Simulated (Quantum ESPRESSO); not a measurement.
Entries from a set of simulations; values are calculated unless marked as measured.

**MnPd: energy against a fixed spin moment**

Symmetry: Pm-3m, No. 221, cubic system. The conventional cell has a = 3.110 Å, b = 3.110 Å, c = 3.110 Å, α = 90.00°, β = 90.00°, γ = 90.00°. Nearest to Mn lie 8 Pd at 2.69 Å. Pd has 8 Mn at 2.69 Å nearest. Farther neighbours are not listed.

```
method                                              : PBE; plane waves with GBRV 1.5 PBE potentials, no spin-orbit coupling (and 1 further level or step)
program                                             : Quantum ESPRESSO 7.5
settings of one run                                 : GBRV 1.5 PBE, potential files Mn: mn_pbe_v1.5.uspp.F.UPF, Pd: pd_pbe_v1.4.uspp.F.UPF, cutoff 544.23 eV, 10×10×10 k-mesh, 24 bands, fermi-dirac occupations, smearing width 0.05 eV, collinear spin, SCF threshold 4.00e-9, starting moments 3.5 0 μB
cost                                                : 12 runs, 3.6 min in all on 2 MPI ranks of Arm Neoverse V2, shared host (the runs of this entry)
notes                                               : The run is spin-polarised, with a total moment of 4.45 μB a cell (absolute 4.53). The cell holds one seeded atom, so opposed orders, which may lie lower, cannot form in it.
moment of the free run                              : 4.45 μB a cell
energy at zero total moment                         : 1692 meV a cell over the lowest
ΔE/ΔM² from the lowest point to 4.81 and to 4.21 μB : 569 and 560 meV/μB²
```

At zero total moment the site moments vanish, so the 1692 meV a cell is the energy of forming them. The points show one minimum alone.

[Logs and program files are shortened in this print: banners, set-up blocks, solver, clock and traceback lines can be left out without a mark of their own.]

[Logs are printed without paths, hosts, clocks, repeated set-up lines and the standing remarks that a program may print on its own settings, such as how far it seeks lower states.]

[Hosts, paths, dates, database ids (printed as entryN), source tags and the programs' standing remarks are cut or masked in the printed files.]

[Where a cell is said to come from a database of computed structures, the database is the Materials Project.]
